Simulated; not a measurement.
### Liquid Si at 1770 K (123 atoms): cost and accuracy of settings

The cell holds 123 atoms: 123 Si. Cell: a = 13.069 Å, b = 13.069 Å, c = 13.069 Å, α = 90.0°, β = 90.0°, γ = 90.0°. 123 atoms (123 Si) placed at random at 2.57 g/cm^3, melted at 2500 K for 20 ps at fixed volume with the modified Tersoff potential (Kumagai, Izumi, Hara and Sakai, Comput. Mater. Sci. 39, 457 (2007)). Snapshot at the end of a hold of 20 ps at 1770 K and fixed volume. The density is a measured one.

| Quantity | Value |
| --- | --- |
| method | Kohn-Sham DFT, PBE, PAW (set soft_2), plane waves (and 2 further levels or steps) |
| program | unnamed code |
| settings of one run | cutoff 420 eV, 1×1×1 k-mesh, Gaussian occupations, smearing width 0.05 eV, threads 4, repeats 1×1×1 |
| cost | 5 runs, 2.5 min in all on 4 threads of Intel Xeon 6975P-C (Granite Rapids), shared host (the runs of this entry) |
| notes | One k-point samples the zone, so gaps and level spacings can miss the band edges. The pressure of a single frame lacks the kinetic term. The Brillouin zone is sampled at Γ only, in a cell whose shortest periodic width is 13 Å, which is coarse for a cell with partly filled levels. |
| free energy per atom | -635.2591 eV/atom |
| pressure | 0.1021 GPa |
| r.m.s. force component | 0.8275 eV/Å |
| wall time of the 5 DFT runs | 2.5 min |

No finished run tests a higher cutoff or a denser k-mesh on its own, so convergence there is open, and in a cell without a clear gap sampling can be the largest error. Of the numerical variants, support functions low (0.068 %) and support functions medium (0.068 %) stay within 1 % of the reference; cutoff 250 eV (2.4 %) lies over 1 %. At 123 atoms the fastest of the runs at a preset level, support functions medium, takes roughly 3.4 times the time of plane waves (whose run also made extra analyses, so the like-for-like ratio is larger), in 10 SCF cycles against 9.

[Hosts, paths, dates, database ids (printed as entryN), source tags and the programs' standing remarks are cut or masked in the printed files.]
